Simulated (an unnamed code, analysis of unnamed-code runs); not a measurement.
# Migration in BaSnF6 (R-3): V_F hop (2.7 Å), charge +1

Aim: the barrier of one jump in BaSnF6 (R-3) at charge +1: V_F hop (2.7 Å). The model is a cell of 64 host atoms with 1 F taken out; F is the atom that moves.

Calculated with the unnamed code; plane-wave PAW DFT, PBEsol; nudged elastic band between two relaxed defect structures at fixed charge in a uniform background.

Report form: the programs' logs are mostly left out.

**1. The structure**

The cell holds 63 atoms: 8 Ba, 8 Sn and 47 F. Cell: a = 9.874 Å, b = 9.874 Å, c = 9.874 Å, α = 97.5°, β = 97.5°, γ = 97.5°. It derives from BaSnF6 (space group R-3). Nearest the centre at fractional (0.710, 0.606, 0.185): F51 at 1.33 Å, Sn50 at 1.47 Å, F55 at 2.36 Å, F52 at 2.57 Å, Ba49 at 2.58 Å, F39 at 2.64 Å, F40 at 3.20 Å, F54 at 3.21 Å. The cell carries charge +1.

The cell's shortest repeat is 9.9 Å.

**2. Relaxation of the start point, charge +1**

The ends come first: from an unrelaxed start the top is counted from too high an energy, and the barrier comes out too low. Small random displacements break the symmetry of the ideal sites, so that the defect can distort if it gains by it. The charge of +1 is set by the electron count, and a uniform background keeps the cell neutral.

Contents of qp1.start/input.yaml:

```yaml
crystal:
  lattice:
    - [7.42103056, 4.28453396, 4.90544126]
    - [-7.42103056, 4.28453396, 4.90544126]
    - [0.0, -8.56906801, 4.90544117]
  atoms:
    - { symbol: Ba, position: [0.0, 0.0, 0.0] }
    - { symbol: Sn, position: [0.25, 0.25, 0.25] }
    - { symbol: F, position: [0.12931009, 0.08510927, 0.28427489] }
    - { symbol: F, position: [0.28427489, 0.12931009, 0.08510927] }
    - { symbol: F, position: [0.41489073, 0.21572511, 0.37068991] }
    - { symbol: F, position: [0.21572511, 0.37068991, 0.41489073] }
    - { symbol: F, position: [0.37068991, 0.41489073, 0.21572511] }
    - { symbol: F, position: [0.08510927, 0.28427489, 0.12931009] }
[... 51 atom lines left out ...]
    - { symbol: F, position: [0.91489073, 0.71572511, 0.87068991] }
    - { symbol: F, position: [0.71572511, 0.87068991, 0.91489073] }
    - { symbol: F, position: [0.87068991, 0.91489073, 0.71572511] }
    - { symbol: F, position: [0.58510927, 0.78427489, 0.62931009] }
total_charge: 1
basis:
  ecutwfc: 420
  xc_grid: 2
hamiltonian:
  xc: pbesol
kpoints:
  mp_grid: { grid: [1, 1, 1], shift: [0.25, 0.25, 0.25] }
scf:
  occupations: { method: fixed }
  max_iter: 150
output:
  forces: true
relax:
  f_tol: 0.02
  max_steps: 70
  random_displacement: { amplitude: 0.03, seed: 8668 }
```

Started as:

```bash
$ dft run input.yaml --threads 8 --pin off --max-ram 26378MiB --backend cpu --events-out ev --progress --plain --runs-dir out
```

It took 47 s on 8 threads of Arm Neoverse V1, shared host; peak memory 1.8 GiB.

Relaxation path:

```
step  energy less that of the first step (eV)  largest force component (eV/Å)
   1                                   0.0000                          2.4488
   2                                  -0.9634                          1.0212
   3                                  -1.2106                          0.4835
   4                                  -1.3161                          0.0886
   5                                  -1.3269                          0.0460
   6                                  -1.3285                          0.0115
```

The atoms that moved most (Å, from the sites as typed, ahead of the random displacement, the mean shift of all atoms taken out):

```
atom      dx      dy      dz  length
 F55   0.107  -0.276  -0.087   0.309
 F51  -0.007  -0.283  -0.091   0.297
 F38  -0.211   0.189  -0.055   0.289
Sn50  -0.057   0.231   0.109   0.262
 F54  -0.077   0.153   0.104   0.200
 F61   0.031  -0.169  -0.016   0.173
Ba56  -0.024  -0.144   0.021   0.148
Ba49  -0.021   0.041  -0.134   0.141
```

Neighbours of F51 at the end:

```
atom  distance (Å)
Sn50         1.943
 F55         2.576
 F39         2.654
 F52         2.775
 F46         2.776
Ba49         2.840
 F60         2.939
Ba17         2.968
```

This step gave:

```yaml
free_energy: -132188.9778 eV
r_m_s_move_of_the_farther_half_of_the_atoms: 0.05737 Å
largest_move_from_the_ideal_geometry_of_this_structure_a_common_shift_of_the_far_atoms_taken_out: 0.3063 Å
```

The relaxation gained 1.328 eV and ended with a largest force component of 0.012 eV/Å.

**3. Relaxation of the end point, charge +1**

The end point is relaxed in the same cell and settings, so that the two energies compare. Atoms more than 3.2 Å from the middle of the hop start where the first relaxation left them, the nearer ones on or close to their ideal places, with small random displacements.

Contents of qp1.end/input.yaml:

```yaml
crystal:
  lattice:
    - [7.42103056, 4.28453396, 4.90544126]
    - [-7.42103056, 4.28453396, 4.90544126]
    - [0.0, -8.56906801, 4.90544117]
  atoms:
    - { symbol: Ba, position: [0.00762458, 0.00750417, -0.0030762] }
    - { symbol: Sn, position: [0.25482192, 0.25279629, 0.25228193] }
[... 4 atom lines left out ...]
    - { symbol: F, position: [0.37922061, 0.41777219, 0.22064197] }
[... 30 atom lines left out ...]
    - { symbol: F, position: [0.70418751, 0.38803265, 0.39636355] }
    - { symbol: F, position: [0.87068991, 0.41489073, 0.21572511] }
    - { symbol: F, position: [0.58362249, 0.28600391, 0.12269515] }
[... 5 atom lines left out ...]
    - { symbol: F, position: [0.71689876, 0.37099815, 0.91141984] }
[... 2 atom lines left out ...]
    - { symbol: Ba, position: [0.5, 0.5, 0.0] }
    - { symbol: Sn, position: [0.75, 0.75, 0.25] }
    - { symbol: F, position: [0.635119, 0.58194, 0.284689] }
    - { symbol: F, position: [0.91489073, 0.71572511, 0.37068991] }
    - { symbol: F, position: [0.71220958, 0.86236398, 0.40849368] }
    - { symbol: F, position: [0.87763998, 0.93257716, 0.21080138] }
    - { symbol: F, position: [0.58510927, 0.78427489, 0.12931009] }
[... 7 atom lines left out ...]
    - { symbol: F, position: [0.5852363, 0.78805335, 0.63436189] }
total_charge: 1
basis:
  ecutwfc: 420
  xc_grid: 2
hamiltonian:
  xc: pbesol
kpoints:
  mp_grid: { grid: [1, 1, 1], shift: [0.25, 0.25, 0.25] }
scf:
  occupations: { method: fixed }
  max_iter: 150
output:
  forces: true
relax:
  f_tol: 0.02
  max_steps: 70
  random_displacement: { amplitude: 0.01, seed: 8668 }
```

Run time: 49 s. Hardware: 8 threads; peak memory 1.8 GiB.

Relaxation path:

```
step  energy less that of the first step (eV)  largest force component (eV/Å)
   1                                   0.0000                          2.0980
   2                                  -1.0059                          0.6727
   3                                  -1.2904                          0.3640
   4                                  -1.3286                          0.1084
   5                                  -1.3379                          0.0335
   6                                  -1.3387                          0.0059
```

The atoms that moved most (Å, from the sites as typed, ahead of the random displacement):

```
atom      dx      dy      dz  length
 F55   0.258   0.135  -0.099   0.307
 F53  -0.135  -0.149   0.191   0.277
 F54   0.061  -0.205  -0.170   0.273
Sn50  -0.174  -0.170   0.107   0.265
 F51   0.114   0.212  -0.101   0.261
 F38   0.180  -0.145   0.039   0.235
 F61  -0.096   0.192   0.023   0.216
 F60  -0.050  -0.148  -0.037   0.160
```

Neighbours of F51 at the end:

```
atom  distance (Å)
Sn50         1.941
 F55         2.575
 F38         2.737
 F52         2.774
Ba49         2.846
 F21         2.876
 F39         2.886
  F7         2.906
```

Numbers from this step:

```
free energy                                                                                       : -132188.9780 eV
r.m.s. move of the farther half of the atoms                                                      : 0.05828 Å
largest move from the ideal geometry of this structure, a common shift of the far atoms taken out : 0.3178 Å
```

The relaxation gained 1.339 eV and ended with a largest force component of 0.0059 eV/Å. The end lies within 1 meV of the start.

**4. Nudged elastic band, charge +1**

5 movable images are laid between the ends on a pair-potential path, which keeps atoms from colliding in the first guess. Each image feels the true force across the path and a spring force along it. The highest image is set to climb to the top of the path.

This step: plane-wave PAW DFT, PBEsol; nudged elastic band between two relaxed defect structures at fixed charge in a uniform background.

Contents of qp1.neb/input.yaml:

```yaml
crystal:
  lattice:
    - [7.42103056, 4.28453396, 4.90544126]
    - [-7.42103056, 4.28453396, 4.90544126]
    - [0.0, -8.56906801, 4.90544117]
  atoms:
    - { symbol: Ba, position: [0.00818319, 0.00778545, -0.00312591] }
    - { symbol: Sn, position: [0.25538053, 0.25307758, 0.25223222] }
    - { symbol: F, position: [0.13250236, 0.09013575, 0.28791369] }
    - { symbol: F, position: [0.2878086, 0.13217822, 0.08594715] }
    - { symbol: F, position: [0.41885257, 0.21551118, 0.37185805] }
    - { symbol: F, position: [0.22040957, 0.372178, 0.41816783] }
    - { symbol: F, position: [0.37977922, 0.41805347, 0.22059226] }
    - { symbol: F, position: [0.09161132, 0.28746199, 0.13040513] }
    - { symbol: Ba, position: [0.00637999, 0.00528981, 0.50556647] }
    - { symbol: Sn, position: [0.24862518, 0.2479564, 0.74727919] }
    - { symbol: F, position: [0.13017333, 0.08140765, 0.78025076] }
    - { symbol: F, position: [0.28361812, 0.13001628, 0.58164757] }
    - { symbol: F, position: [0.41474864, 0.21470894, 0.86599123] }
    - { symbol: F, position: [0.21494672, 0.36709702, 0.91289974] }
    - { symbol: F, position: [0.36817686, 0.41534087, 0.71577608] }
    - { symbol: F, position: [0.0836254, 0.28187444, 0.62771581] }
    - { symbol: Ba, position: [0.00290865, 0.49620308, -0.00178811] }
    - { symbol: Sn, position: [0.2520626, 0.74607004, 0.24983093] }
    - { symbol: F, position: [0.13034594, 0.5838698, 0.28741617] }
    - { symbol: F, position: [0.27972697, 0.62472101, 0.08208868] }
    - { symbol: F, position: [0.41975312, 0.70558248, 0.36445767] }
    - { symbol: F, position: [0.22197424, 0.86798452, 0.41619963] }
    - { symbol: F, position: [0.37258073, 0.9100453, 0.21340318] }
    - { symbol: F, position: [0.08313218, 0.78308734, 0.13533708] }
    - { symbol: Ba, position: [1.456e-05, 0.49870462, 0.49990138] }
    - { symbol: Sn, position: [0.24747243, 0.75154522, 0.74991574] }
    - { symbol: F, position: [0.12756487, 0.58533222, 0.7825418] }
    - { symbol: F, position: [0.28403302, 0.63181497, 0.58559889] }
    - { symbol: F, position: [0.41263942, 0.71742661, 0.87111321] }
    - { symbol: F, position: [0.21277793, 0.87057873, 0.91575155] }
    - { symbol: F, position: [0.36740563, 0.91761585, 0.71685448] }
    - { symbol: F, position: [0.08256783, 0.78561896, 0.62831434] }
    - { symbol: Ba, position: [0.49635012, 0.00415314, -0.00426371] }
    - { symbol: Sn, position: [0.7482115, 0.25288002, 0.24554561] }
    - { symbol: F, position: [0.63112761, 0.08495552, 0.27986956] }
    - { symbol: F, position: [0.78504156, 0.13237096, 0.08190397] }
    - { symbol: F, position: [0.90699322, 0.22135713, 0.37638613] }
    - { symbol: F, position: [0.70474612, 0.38831393, 0.39631384] }
    - { symbol: F, position: [0.87557224, 0.41330956, 0.2124112] }
    - { symbol: F, position: [0.58418109, 0.2862852, 0.12264544] }
    - { symbol: Ba, position: [0.49779655, -0.00062307, 0.50009635] }
    - { symbol: Sn, position: [0.75135121, 0.24749765, 0.74866906] }
    - { symbol: F, position: [0.63176623, 0.08374412, 0.78677226] }
    - { symbol: F, position: [0.78362206, 0.12263209, 0.5851984] }
    - { symbol: F, position: [0.91945502, 0.21774557, 0.86823463] }
    - { symbol: F, position: [0.71745737, 0.37127943, 0.91137013] }
    - { symbol: F, position: [0.86838561, 0.41132261, 0.70785807] }
    - { symbol: F, position: [0.58588183, 0.28059884, 0.62701509] }
    - { symbol: Ba, position: [0.49073925, 0.49369991, -0.01239856] }
    - { symbol: Sn, position: [0.76221422, 0.77004163, 0.23932017] }
    - { symbol: F, position: [0.76623393, 0.61233431, 0.10078867] }
    - { symbol: F, position: [0.90866623, 0.7148673, 0.36278496] }
    - { symbol: F, position: [0.71276818, 0.86264527, 0.40844397] }
    - { symbol: F, position: [0.87819859, 0.93285844, 0.21075167] }
    - { symbol: F, position: [0.57529901, 0.76018903, 0.14474492] }
    - { symbol: Ba, position: [0.49384057, 0.49715429, 0.51251108] }
    - { symbol: Sn, position: [0.74817374, 0.7500284, 0.7556791] }
    - { symbol: F, position: [0.62504896, 0.58319447, 0.78400724] }
    - { symbol: F, position: [0.78305727, 0.63369581, 0.58776559] }
    - { symbol: F, position: [0.90791249, 0.7101441, 0.87985059] }
    - { symbol: F, position: [0.70984422, 0.86070308, 0.92686889] }
    - { symbol: F, position: [0.87105202, 0.9159852, 0.72782824] }
    - { symbol: F, position: [0.58579491, 0.78833464, 0.63431218] }
total_charge: 1
basis:
  ecutwfc: 420
  xc_grid: 2
hamiltonian:
  xc: pbesol
kpoints:
  mp_grid: { grid: [1, 1, 1], shift: [0.25, 0.25, 0.25] }
scf:
  occupations: { method: fixed }
  max_iter: 150
output:
  forces: true
neb:
  images: 5
  f_tol: 0.04
  climbing: true
  initial_path: idpp
  max_iterations: 45
  order_check: false
  final_atoms:
    - { symbol: Ba, position: [0.00056352, -0.00053404, -0.00157552] }
    - { symbol: Sn, position: [0.25048098, 0.24689257, 0.25111309] }
[... 4 atom lines left out ...]
    - { symbol: F, position: [0.37185298, 0.41190896, 0.21693307] }
[... 30 atom lines left out ...]
    - { symbol: F, position: [0.71427034, 0.37212074, 0.40956118] }
    - { symbol: F, position: [0.86515779, 0.41952205, 0.20497247] }
    - { symbol: F, position: [0.5829645, 0.27948014, 0.12413435] }
[... 5 atom lines left out ...]
    - { symbol: F, position: [0.72125209, 0.37955616, 0.9174611] }
[... 2 atom lines left out ...]
    - { symbol: Ba, position: [0.4881809, 0.49001525, -0.00677599] }
    - { symbol: Sn, position: [0.73985287, 0.76155867, 0.2697715] }
    - { symbol: F, position: [0.64510362, 0.57486293, 0.26065053] }
    - { symbol: F, position: [0.90902211, 0.7124861, 0.36273927] }
    - { symbol: F, position: [0.71123593, 0.87785985, 0.43238431] }
    - { symbol: F, position: [0.8631483, 0.90815512, 0.21453588] }
    - { symbol: F, position: [0.60193733, 0.76471331, 0.11135907] }
[... 7 atom lines left out ...]
    - { symbol: F, position: [0.58256318, 0.78441094, 0.63169033] }
```

The job ended after 6.3 min (8 threads; peak memory 7.7 GiB; 34 min of CPU time).

Images along the path:

```
image  path (Å)  energy (eV)     F51: x, y, z (Å)
    0     0.000       0.0000  1.142, 5.043, 7.257
    1     0.418       0.0155  1.091, 4.733, 7.211
    2     0.836       0.0464  1.024, 4.369, 7.180
    3     1.251       0.0589  0.929, 3.994, 7.169
    4     1.686       0.0439  0.803, 3.620, 7.182
    5     2.113       0.0152  0.654, 3.285, 7.212
    6     2.539      -0.0002  0.521, 2.993, 7.263
```

Read from the output:

```yaml
free_energy: -132188.9188 eV
barrier_forward: 0.05893 eV
barrier_backward: 0.05915 eV
end_less_start: -2.18e-4 eV
hop_length: 2.141 Å
```

Track of the atom that was set to move:

```
image  x (Å)  y (Å)  z (Å)  nearest neighbour  distance (Å)
    0  1.142  5.043  7.257                 Sn         1.943
    1  1.091  4.733  7.211                 Sn         1.938
    2  1.024  4.369   7.18                 Sn         1.933
    3  0.929  3.994  7.169                 Sn         1.934
    4  0.803   3.62  7.182                 Sn         1.932
    5  0.654  3.285  7.212                 Sn         1.936
    6  0.521  2.993  7.263                 Sn         1.941
```

The band met its tolerance of 0.04 eV/Å after 6 iterations, with image 3 on top (the start counts as 0). F51, which moves farthest between the ends, has 1 Sn at 1.94 Å nearest at the start and 1 Sn at 1.93 Å at the top.

**5. Single point at the start point, PBEsol, denser k-mesh**

Three single points on a mesh of more k-points (start, top, end) test the sampling. The start is shown; top and end are run alike.

This step: plane-wave PAW DFT, PBEsol; single point of a defect supercell on a structure of the PBEsol path.

Contents of qp1.start.mesh/input.yaml:

```yaml
crystal:
  lattice:
    - [7.42103056, 4.28453396, 4.90544126]
    - [-7.42103056, 4.28453396, 4.90544126]
    - [0.0, -8.56906801, 4.90544117]
  atoms:
    - { symbol: Ba, position: [0.00818319, 0.00778545, -0.00312591] }
    - { symbol: Sn, position: [0.25538053, 0.25307758, 0.25223222] }
[... 4 atom lines left out ...]
    - { symbol: F, position: [0.37977922, 0.41805347, 0.22059226] }
[... 30 atom lines left out ...]
    - { symbol: F, position: [0.70474612, 0.38831393, 0.39631384] }
    - { symbol: F, position: [0.87557224, 0.41330956, 0.2124112] }
    - { symbol: F, position: [0.58418109, 0.2862852, 0.12264544] }
[... 5 atom lines left out ...]
    - { symbol: F, position: [0.71745737, 0.37127943, 0.91137013] }
[... 2 atom lines left out ...]
    - { symbol: Ba, position: [0.49073925, 0.49369991, -0.01239856] }
    - { symbol: Sn, position: [0.76221422, 0.77004163, 0.23932017] }
    - { symbol: F, position: [0.76623393, 0.61233431, 0.10078867] }
    - { symbol: F, position: [0.90866623, 0.7148673, 0.36278496] }
    - { symbol: F, position: [0.71276818, 0.86264527, 0.40844397] }
    - { symbol: F, position: [0.87819859, 0.93285844, 0.21075167] }
    - { symbol: F, position: [0.57529901, 0.76018903, 0.14474492] }
[... 7 atom lines left out ...]
    - { symbol: F, position: [0.58579491, 0.78833464, 0.63431218] }
total_charge: 1
basis:
  ecutwfc: 420
  xc_grid: 2
hamiltonian:
  xc: pbesol
kpoints:
  mp_grid: { grid: [2, 2, 2], shift: [0.5, 0.5, 0.5] }
scf:
  occupations: { method: fixed }
  max_iter: 150
output:
  forces: true
  eigenvalues: true
checkpoint:
  write: "../qp1.start.mesh.run"
  compress: false
  write_wavefunctions: false
  write_every: 100000
```

The job ended after 39 s (8 threads; peak memory 5.2 GiB).

This step gave:

* free energy: -132188.9829 eV

**6. Barrier from single points, PBEsol, denser k-mesh**

Analysis of the runs above: barrier from PBEsol single points on the PBEsol path.

It gives:

```yaml
barrier_forward: 0.05901 eV
barrier_backward: 0.05926 eV
end_less_start: -2.46e-4 eV
```

This gives 0.059 eV against the band's 0.059 eV (backward 0.059 against 0.059 eV). This mesh holds only the band's own point and its sign variants, so it tests the average over those and no finer sampling.

**7. Single point at the start point, LDA**

Three single points with LDA show how much the barrier depends on that choice; lattice and path are kept. The start is shown; top and end are run alike.

This step: plane-wave PAW DFT, LDA; single point of a defect supercell on a structure of the PBEsol path.

qp1.start.lda/input.yaml, as its differences from qp1.start.mesh/input.yaml of step 5:

```diff
@@ -31,5 +31,5 @@
 hamiltonian:
-  xc: pbesol
+  xc: lda
 kpoints:
-  mp_grid: { grid: [2, 2, 2], shift: [0.5, 0.5, 0.5] }
+  mp_grid: { grid: [1, 1, 1], shift: [0.25, 0.25, 0.25] }
 scf:
@@ -41,3 +41,3 @@
 checkpoint:
-  write: "../qp1.start.mesh.run"
+  write: "../qp1.start.lda.run"
   compress: false
```

The job ended after 10 s (8 threads; peak memory 1.8 GiB).

Read from the output:

| Property | Result |
| --- | --- |
| free energy | -130648.6531 eV |

**8. Barrier from single points, LDA**

Analysis of the runs above: barrier from LDA single points on the PBEsol path.

It gives:

```
barrier forward  : 0.03011 eV
barrier backward : 0.03180 eV
end less start   : -0.001686 eV
```

This gives 0.030 eV against the band's 0.059 eV.

[end of part 1 of 2]

[Logs are printed without paths, hosts, clocks, repeated set-up lines and the standing remarks that a program may print on its own settings, such as how far it seeks lower states.]

[Hosts, paths, dates, database ids (printed as entryN), source tags and the programs' standing remarks are cut or masked in the printed files.]
